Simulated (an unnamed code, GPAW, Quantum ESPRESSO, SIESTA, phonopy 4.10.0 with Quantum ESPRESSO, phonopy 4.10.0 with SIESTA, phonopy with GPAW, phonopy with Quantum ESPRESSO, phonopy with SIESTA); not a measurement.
# C (Diamond): modes at Γ in several programs, part 2 of 2

Is this structure of C (Diamond) stable at the zone centre, and do the programs agree?

GPAW 26.7.0; DFT LDA, scalar-relativistic, plane waves, GPAW PAW setups (first level; the others are named where they enter).

So far, highest optical zone-centre mode (no LO-TO term) (cm⁻¹): step 5 (from forces to phonons, GPAW LDA (own cell)) 1326.

**8. From forces to phonons, Quantum ESPRESSO LDA (own cell)**

Level of this step: DFT LDA, scalar-relativistic, plane waves, JTH PAW pseudopotentials (phonopy 4.10.0 with Quantum ESPRESSO).

File phonons.py:

```python
import numpy as np
import phonopy

ph = phonopy.load('phonopy_disp.yaml', produce_fc=False, is_nac=False)
f = np.load('forces.npy')
ph.forces = f - f.mean(axis=1, keepdims=True)
ph.produce_force_constants()
ph.symmetrize_force_constants()
ph.run_qpoints([[0, 0, 0]])
print('THz', np.round(ph.qpoints.frequencies[0], 3))
ph.set_irreps([0, 0, 0], degeneracy_tolerance=0.05)
ph.show_irreps()
```

The run is started by

```sh
python phonons.py
```

What it wrote:

```text
THz [-0.    -0.     0.    39.712 39.712 39.712]

-------------------------------
  Irreducible representations
-------------------------------
q-point: [0. 0. 0.]
Point group: m-3m
Point group at q-point: m-3m

Original rotation matrices:

     1         2         3         4         5         6
 --------  --------  --------  --------  --------  --------
  1  0  0   1  1  1   0  1  0   0  0 -1   0  0  1  -1  0  0
  0  1  0   0  0 -1   1  0  0   1  1  1  -1 -1 -1   0 -1  0
  0  0  1  -1  0  0  -1 -1 -1   0 -1  0   1  0  0   1  1  1

     7         8         9        10        11        12
 --------  --------  --------  --------  --------  --------
 -1 -1 -1   0 -1  0   0  0  1  -1  0  0  -1 -1 -1   0 -1  0
  0  0  1  -1  0  0   0  1  0   0  0 -1   1  0  0   1  1  1
  0  1  0   0  0 -1  -1 -1 -1   0 -1  0   0  0  1  -1  0  0

    13        14        15        16        17        18
 --------  --------  --------  --------  --------  --------
  1  0  0   1  1  1   0  1  0   0  0 -1  -1 -1 -1   0 -1  0
 -1 -1 -1   0 -1  0   0  0  1  -1  0  0   0  1  0   0  0 -1
  0  1  0   0  0 -1   1  0  0   1  1  1   1  0  0   1  1  1

    19        20        21        22        23        24
 --------  --------  --------  --------  --------  --------
  0  0  1  -1  0  0   0  1  0   0  0 -1   1  0  0   1  1  1
  1  0  0   1  1  1  -1 -1 -1   0 -1  0   0  0  1  -1  0  0
  0  1  0   0  0 -1   0  0  1  -1  0  0  -1 -1 -1   0 -1  0

    25        26        27        28        29        30
 --------  --------  --------  --------  --------  --------
 -1  0  0  -1 -1 -1   0 -1  0   0  0  1   0  0 -1   1  0  0
  0 -1  0   0  0  1  -1  0  0  -1 -1 -1   1  1  1   0  1  0
  0  0 -1   1  0  0   1  1  1   0  1  0  -1  0  0  -1 -1 -1

    31        32        33        34        35        36
 --------  --------  --------  --------  --------  --------
  1  1  1   0  1  0   0  0 -1   1  0  0   1  1  1   0  1  0
[...]
37        38        39        40        41        42
 --------  --------  --------  --------  --------  --------
[...]
43        44        45        46        47        48
 --------  --------  --------  --------  --------  --------
[...]
Transformation matrix:

-0.500  0.000 -0.500
 0.000  0.500  0.500
 0.500  0.500  0.000

Rotation matrices after transformation matrix:

     E        C4       C4^2       C4       C4^2       C2
 --------  --------  --------  --------  --------  --------
[...]
C4^2       C2        C3        C2        C3        C4
 --------  --------  --------  --------  --------  --------
[...]
C3        C2        C3        C4        C3        C4
 --------  --------  --------  --------  --------  --------
[...]
C3        C2        C3        C2        C3        C4
 --------  --------  --------  --------  --------  --------
[...]
i        S4        sgh       S4        sgh       sgd
 --------  --------  --------  --------  --------  --------
[...]
sgh       sgd       S6        sgd       S6        S4
 --------  --------  --------  --------  --------  --------
[...]
0 -1  0  -1  0  0  -1  0  0   0  1  0   1  0  0   0 -1  0
  0  0  1   0  0  1   0 -1  0  -1  0  0   0  1  0   1  0  0

    S6        sgd       S6        S4        S6        S4
 --------  --------  --------  --------  --------  --------
  0  0  1   0  0  1   0  0  1   0  0  1   0 -1  0  -1  0  0
 -1  0  0   0  1  0   1  0  0   0 -1  0   0  0 -1   0  0 -1
  0  1  0   1  0  0   0 -1  0  -1  0  0  -1  0  0   0  1  0

    S6        sgd       S6        sgd       S6        S4
 --------  --------  --------  --------  --------  --------
  0  1  0   1  0  0   0  1  0   1  0  0   0 -1  0  -1  0  0
  0  0 -1   0  0 -1   0  0  1   0  0  1   0  0  1   0  0  1
  1  0  0   0 -1  0  -1  0  0   0  1  0   1  0  0   0 -1  0

Character table:

  1 (  -0.000): T1u
    ( 3,   0.0) ( 1,   0.0) ( 1, 180.0) ( 1,   0.0) ( 1, 180.0) ( 1, 180.0)
    ( 1, 180.0) ( 1, 180.0) ( 0,   0.0) ( 1, 180.0) ( 0,   0.0) ( 1,   0.0)
    ( 0,   0.0) ( 1, 180.0) ( 0,   0.0) ( 1,   0.0) ( 0,   0.0) ( 1,   0.0)
    ( 0,   0.0) ( 1, 180.0) ( 0,   0.0) ( 1, 180.0) ( 0,   0.0) ( 1,   0.0)
    ( 3, 180.0) ( 1, 180.0) ( 1,   0.0) ( 1, 180.0) ( 1,   0.0) ( 1,   0.0)
    ( 1,   0.0) ( 1,   0.0) ( 0,   0.0) ( 1,   0.0) ( 0,   0.0) ( 1, 180.0)
    ( 0,   0.0) ( 1,   0.0) ( 0,   0.0) ( 1, 180.0) ( 0,   0.0) ( 1, 180.0)
    ( 0,   0.0) ( 1,   0.0) ( 0,   0.0) ( 1,   0.0) ( 0,   0.0) ( 1, 180.0)

  4 (  39.712): T2g
    ( 3,   0.0) ( 1, 180.0) ( 1, 180.0) ( 1, 180.0) ( 1, 180.0) ( 1,   0.0)
    ( 1, 180.0) ( 1,   0.0) ( 0,   0.0) ( 1,   0.0) ( 0,   0.0) ( 1, 180.0)
    ( 0,   0.0) ( 1,   0.0) ( 0,   0.0) ( 1, 180.0) ( 0,   0.0) ( 1, 180.0)
    ( 0,   0.0) ( 1,   0.0) ( 0,   0.0) ( 1,   0.0) ( 0,   0.0) ( 1, 180.0)
    ( 3,   0.0) ( 1, 180.0) ( 1, 180.0) ( 1, 180.0) ( 1, 180.0) ( 1,   0.0)
    ( 1, 180.0) ( 1,   0.0) ( 0,   0.0) ( 1,   0.0) ( 0,   0.0) ( 1, 180.0)
    ( 0,   0.0) ( 1,   0.0) ( 0,   0.0) ( 1, 180.0) ( 0,   0.0) ( 1, 180.0)
    ( 0,   0.0) ( 1,   0.0) ( 0,   0.0) ( 1,   0.0) ( 0,   0.0) ( 1, 180.0)
```

Numbers from this step:

```
highest optical zone-centre mode (no LO-TO term) : 1325 cm⁻¹
lowest optical zone-centre mode                  : 1325 cm⁻¹
```

No LO-TO term; unit eigenvectors of the mass-weighted matrix. Modes at Γ:

| mode | frequency (cm⁻¹) | symmetry |
| --- | --- | --- |
| 1 | 0.0 | T1u |
| 2 | 0.0 | T1u |
| 3 | 0.0 | T1u |
| 4 | 1324.7 | T2g |
| 5 | 1324.7 | T2g |
| 6 | 1324.7 | T2g |

The highest optical mode goes from 1326.3 cm⁻¹ in the first level to 1324.7 cm⁻¹, in a cell 0.1 % smaller.

**9. Side by side: GPAW LDA 600 (own cell) and Quantum ESPRESSO LDA JTH PAW 50 (own cell)**

Modes are matched by rank at each shared wavevector, so modes of unlike symmetry can be paired where their order differs.

Numbers from this step:

```
root-mean-square difference : 1.65 cm⁻¹
largest difference          : 1.65 cm⁻¹
```

Mode numbers are those of the first run; the acoustic modes at Γ are left out. Frequencies side by side, by row:

| q (reciprocal lattice) | mode | GPAW LDA 600 (own cell) (cm⁻¹) | Quantum ESPRESSO LDA JTH PAW 50 (own cell) (cm⁻¹) |
| --- | --- | --- | --- |
| 0 0 0 | 4 | 1326 | 1325 |
| 0 0 0 | 5 | 1326 | 1325 |
| 0 0 0 | 6 | 1326 | 1325 |

The largest difference on the solved modes is 1.65 cm⁻¹, 0.12 % of the first level's highest frequency.

**10. Relaxing the cell, SIESTA LDA DZP**

A level has its own equilibrium cell, which is sought here; levels that aren't relaxed below take the first one's cell. Strictly confined atomic orbitals (DZP) keep the basis small; forces then carry an error of the basis and a ripple from the real-space grid.

This step: DFT LDA, numerical atomic orbitals (DZP), PseudoDojo norm-conserving pseudopotentials converted to PSML (SIESTA 5.4.2).

File relax.py:

```python
import os
import numpy as np
from ase.io import read, write
from ase.units import Rydberg
from ase.calculators.siesta import Siesta
from ase.calculators.siesta.parameters import Species
from ase.constraints import FixSymmetry
from ase.optimize import BFGS
from ase.filters import FrechetCellFilter

def calculator(label):
    return Siesta(label='siesta', directory=label, command='mpirun -n 2 siesta < PREFIX.fdf > PREFIX.out', xc='PW92', basis_set='DZP',
                  energy_shift=0.02 * Rydberg, mesh_cutoff=800 * Rydberg, spin='non-polarized', pseudo_path=os.path.abspath('pseudo'), symlink_pseudos=True,
                  species=[Species(symbol=e, basis_set='DZP', pseudopotential=e + '.psml') for e in ['C']],
                  fdf_arguments={'kgrid.MonkhorstPack': ['10 0 0 0.0', '0 10 0 0.0', '0 0 10 0.0'], 'SCF.DM.Tolerance': 1e-6, 'MaxSCFIterations': 200, 'SCF.MustConverge': True,
                                 'ElectronicTemperature': '0.01 eV', 'SCF.Mixer.Weight': 0.2, 'SCF.Mixer.History': 8, 'Diag.ParallelOverK': True,
                                 'Grid.CellSampling': ['0.5 0.5 0.0', '0.5 0.0 0.5', '0.0 0.5 0.5']})

atoms = read('POSCAR')
atoms.set_constraint(FixSymmetry(atoms, symprec=1e-3))
atoms.calc = calculator('relax')
opt = BFGS(FrechetCellFilter(atoms), trajectory='relax.traj')
if not opt.run(fmax=0.002, steps=80):
    raise RuntimeError('relaxation not converged')
print('cell', atoms.cell.cellpar().round(4), 'volume per atom', round(atoms.get_volume() / len(atoms), 4))
```

File POSCAR:

```
C 
 1.0000000000000000
    -1.7654350000000005    0.0000000000000000    1.7654350000000005
     0.0000000000000000    1.7654350000000005    1.7654350000000005
    -1.7654350000000005    1.7654350000000005    0.0000000000000000
 C  
   2
Direct
  0.5000000000000000  0.5000000000000000  0.5000000000000000
  0.2500000000000000  0.2500000000000000  0.2500000000000000
```

The run is started by

```sh
python relax.py
```

What it wrote:

```text
[clock times left out]
Step          Energy          fmax
BFGS:    0     -327.975181        0.266943
BFGS:    1     -327.977671        0.169367
BFGS:    2     -327.979388        0.004771
BFGS:    3     -327.979390        0.000041
cell [ 2.51  2.51  2.51 60.   60.   60.  ] volume per atom 5.5908
```

Relaxation path:

| step | energy less that of the first step (eV) | largest force (eV/Å) | volume (Å³) |
| --- | --- | --- | --- |
| 1 | 0.0000 | 0.0003 | 11.00 |
| 2 | -0.0025 | 0.0001 | 11.07 |
| 3 | -0.0042 | 0.0001 | 11.18 |
| 4 | -0.0042 | 0.0001 | 11.18 |

| conventional cell, symmetrised | before | after | change |
| --- | --- | --- | --- |
| a (Å) | 3.531 | 3.550 | +0.5 % |
| b (Å) | 3.531 | 3.550 | +0.5 % |
| c (Å) | 3.531 | 3.550 | +0.5 % |
| volume (Å³/atom) | 5.50 | 5.59 | +1.6 % |

Final coordinates:

```cif
data_structure
_symmetry_space_group_name_H-M 'P 1'
_symmetry_Int_Tables_number 1
_cell_length_a 2.5100
_cell_length_b 2.5100
_cell_length_c 2.5100
_cell_angle_alpha 60.000
_cell_angle_beta 60.000
_cell_angle_gamma 60.000
_cell_volume 11.18
loop_
_atom_site_label
_atom_site_type_symbol
_atom_site_fract_x
_atom_site_fract_y
_atom_site_fract_z
_atom_site_occupancy
C1 C 0.50000 0.50000 0.50000 1
C2 C 0.25000 0.25000 0.25000 1
```

Worked out from the results:

- volume per atom: 5.591 Å³

Its volume is 1.6 % above that of the first level.

**11. Forces on displaced atoms, SIESTA LDA DZP (own cell)**

File forces.py:

```python
import os
import numpy as np
from ase.io import read, write
from ase.units import Rydberg
from ase.calculators.siesta import Siesta
from ase.calculators.siesta.parameters import Species
from glob import glob

def calculator(label):
    return Siesta(label='siesta', directory=label, command='mpirun -n 2 siesta < PREFIX.fdf > PREFIX.out', xc='PW92', basis_set='DZP',
                  energy_shift=0.02 * Rydberg, mesh_cutoff=800 * Rydberg, spin='non-polarized', pseudo_path=os.path.abspath('pseudo'), symlink_pseudos=True,
                  species=[Species(symbol=e, basis_set='DZP', pseudopotential=e + '.psml') for e in ['C']],
                  fdf_arguments={'kgrid.MonkhorstPack': ['10 0 0 0.0', '0 10 0 0.0', '0 0 10 0.0'], 'SCF.DM.Tolerance': 1e-6, 'MaxSCFIterations': 200, 'SCF.MustConverge': True,
                                 'ElectronicTemperature': '0.01 eV', 'SCF.Mixer.Weight': 0.2, 'SCF.Mixer.History': 8, 'Diag.ParallelOverK': True,
                                 'Grid.CellSampling': ['0.5 0.5 0.0', '0.5 0.0 0.5', '0.0 0.5 0.5']})

forces = []
for name in sorted(glob('POSCAR-*')):
    atoms = read(name, format='vasp')
    atoms.calc = calculator(name.replace('POSCAR', 'disp'))
    forces.append(atoms.get_forces())
    print(name, 'energy', round(atoms.get_potential_energy(), 6), 'eV  largest force', round(float(abs(forces[-1]).max()), 5), 'eV/A', flush=True)
np.save('forces.npy', np.array(forces))
```

File POSCAR:

```
C 
 1.0000000000000000
    -1.7748384999999993    0.0000000000000000    1.7748384999999991
     0.0000000000000000    1.7748384999999991    1.7748384999999991
    -1.7748384999999993    1.7748384999999991    0.0000000000000000
 C  
   2
Direct
  0.5000000000000000  0.5000000000000000  0.5000000000000000
  0.2500000000000000  0.2500000000000000  0.2500000000000000
```

File displace.py:

```python
import phonopy
from phonopy.interface.calculator import read_crystal_structure, write_supercells_with_displacements

cell, info = read_crystal_structure('POSCAR', interface_mode='vasp')
ph = phonopy.Phonopy(cell, supercell_matrix=[1, 1, 1], primitive_matrix='P')
ph.generate_displacements(distance=0.03)
write_supercells_with_displacements('vasp', ph.supercell, ph.supercells_with_displacements)
ph.save('phonopy_disp.yaml')
print(len(ph.supercells_with_displacements), 'displaced supercells of', len(ph.supercell), 'atoms')
```

The run is started by

```sh
python displace.py
python forces.py
```

What it wrote:

```text
POSCAR-001 energy -327.961522 eV  largest force 0.84278 eV/A
```

Numbers from this step:

```yaml
net_force_left_over_by_displaced_cell: 2.10e-4 eV/Å
```

The largest force component is 0.84 eV/Å.

**12. Force constants by phonopy, SIESTA LDA DZP (own cell)**

phonons.py is that of step 8.

The run is started by

```sh
python phonons.py
```

What it wrote:

```text
THz [-0.   -0.    0.   40.21 40.21 40.21]

-------------------------------
  Irreducible representations
-------------------------------
q-point: [0. 0. 0.]
Point group: m-3m
Point group at q-point: m-3m

Original rotation matrices:

     1         2         3         4         5         6
 --------  --------  --------  --------  --------  --------
  1  0  0   1  1  1   0  1  0   0  0 -1   0  0  1  -1  0  0
  0  1  0   0  0 -1   1  0  0   1  1  1  -1 -1 -1   0 -1  0
  0  0  1  -1  0  0  -1 -1 -1   0 -1  0   1  0  0   1  1  1

     7         8         9        10        11        12
 --------  --------  --------  --------  --------  --------
[...]
13        14        15        16        17        18
 --------  --------  --------  --------  --------  --------
[...]
37        38        39        40        41        42
[...]
43        44        45        46        47        48
[...]
Transformation matrix:

-0.500  0.000 -0.500
 0.000  0.500  0.500
 0.500  0.500  0.000

Rotation matrices after transformation matrix:

[...]
C4^2       C2        C3        C2        C3        C4
[...]
C3        C2        C3        C4        C3        C4
[...]
C3        C2        C3        C2        C3        C4
[...]
i        S4        sgh       S4        sgh       sgd
[...]
sgh       sgd       S6        sgd       S6        S4
[...]
S6        sgd       S6        S4        S6        S4
 --------  --------  --------  --------  --------  --------
[...]
S6        sgd       S6        sgd       S6        S4
 --------  --------  --------  --------  --------  --------
[...]
0  0 -1   0  0 -1   0  0  1   0  0  1   0  0  1   0  0  1
  1  0  0   0 -1  0  -1  0  0   0  1  0   1  0  0   0 -1  0

Character table:

  1 (  -0.000): T1u
    ( 3,   0.0) ( 1,   0.0) ( 1, 180.0) ( 1,   0.0) ( 1, 180.0) ( 1, 180.0)
    ( 1, 180.0) ( 1, 180.0) ( 0,   0.0) ( 1, 180.0) ( 0,   0.0) ( 1,   0.0)
    ( 0,   0.0) ( 1, 180.0) ( 0,   0.0) ( 1,   0.0) ( 0,   0.0) ( 1,   0.0)
[...]
4 (  40.210): T2g
[...]
( 0,   0.0) ( 1,   0.0) ( 0,   0.0) ( 1, 180.0) ( 0,   0.0) ( 1, 180.0)
    ( 0,   0.0) ( 1,   0.0) ( 0,   0.0) ( 1,   0.0) ( 0,   0.0) ( 1, 180.0)
```

Worked out from the results:

```
highest optical zone-centre mode (no LO-TO term) : 1341 cm⁻¹
lowest optical zone-centre mode                  : 1341 cm⁻¹
```

No LO-TO term; unit eigenvectors of the mass-weighted matrix. Modes at Γ:

| mode | frequency (cm⁻¹) | symmetry |
| --- | --- | --- |
| 1 | 0.0 | T1u |
| 2 | 0.0 | T1u |
| 3 | 0.0 | T1u |
| 4 | 1341.3 | T2g |
| 5 | 1341.3 | T2g |
| 6 | 1341.3 | T2g |

The highest optical mode goes from 1326 cm⁻¹ in the first level to 1341 cm⁻¹, in a cell 1.6 % larger.

**13. Side by side: GPAW LDA 600 (own cell) and SIESTA LDA DZP (own cell)**

Worked out from the results:

- root-mean-square difference: 15 cm⁻¹
- largest difference: 15 cm⁻¹

Optical modes, paired by symmetry label. Frequencies side by side, by row:

| q (reciprocal lattice) | mode | GPAW LDA 600 (own cell) (cm⁻¹) | SIESTA LDA DZP (own cell) (cm⁻¹) |
| --- | --- | --- | --- |
| 0 0 0 | 4 | 1326 | 1341 |
| 0 0 0 | 5 | 1326 | 1341 |
| 0 0 0 | 6 | 1326 | 1341 |

The largest difference on the solved modes is 15.0 cm⁻¹, 1.1 % of the first level's highest frequency, on a mode that goes from 1326 to 1341 cm⁻¹.

**14. The ladder**

Results are set side by side.

Optical modes at the zone centre, no LO-TO term. Levels:

| level | volume (Å³/atom) | highest (cm⁻¹) | median (cm⁻¹) | lowest optical (cm⁻¹) | imaginary modes |
| --- | --- | --- | --- | --- | --- |
| GPAW LDA 600 (own cell) | 5.502 | 1326 | 1326 | 1326 | 0 |
| Quantum ESPRESSO LDA JTH PAW 50 (own cell) | 5.495 | 1325 | 1325 | 1325 | 0 |
| SIESTA LDA DZP (own cell) | 5.591 | 1341 | 1341 | 1341 | 0 |

The highest mode spans 1324.7 to 1341.3 cm⁻¹ over the rows.

**15. What came out**

```
space group after relaxation                                                : Fd-3m
highest and lowest optical mode, GPAW LDA 600 (own cell)                    : 1326 and 1326 cm⁻¹
highest and lowest optical mode, Quantum ESPRESSO LDA JTH PAW 50 (own cell) : 1325 and 1325 cm⁻¹
highest and lowest optical mode, SIESTA LDA DZP (own cell)                  : 1341 and 1341 cm⁻¹
highest optical zone-centre mode (no LO-TO term) (first level)              : 1326 cm⁻¹
```

What this shows: With GPAW LDA the optical modes of C (Diamond) at the zone centre lie at 1326 cm⁻¹, so it is stable at Γ. Each in its own relaxed cell, Quantum ESPRESSO LDA JTH PAW 50 misses GPAW LDA 600 by 0.12 %, and SIESTA LDA DZP, the farthest, misses it by 1.1 % of its highest frequency (root mean square). Quantum ESPRESSO LDA JTH PAW 50 (own cell) and SIESTA LDA DZP (own cell) stand 1.3 % apart by the same measure. Where modes are paired by rank, a crossing of modes can hide larger changes than these shares show. No row of the table has an imaginary mode at the zone centre; other wavevectors were not solved. These are harmonic frequencies at zero temperature: anharmonic shifts and linewidths and thermal expansion are left out.

[Host names and launcher messages were left out of these logs when they were recorded.]

[Logs are printed without paths, hosts, clocks, repeated set-up lines and the standing remarks that a program may print on its own settings, such as how far it seeks lower states.]

[Hosts, paths, dates, database ids (printed as entryN), source tags and the programs' standing remarks are cut or masked in the printed files.]

[This study's Quantum ESPRESSO runs used version 7.5.]
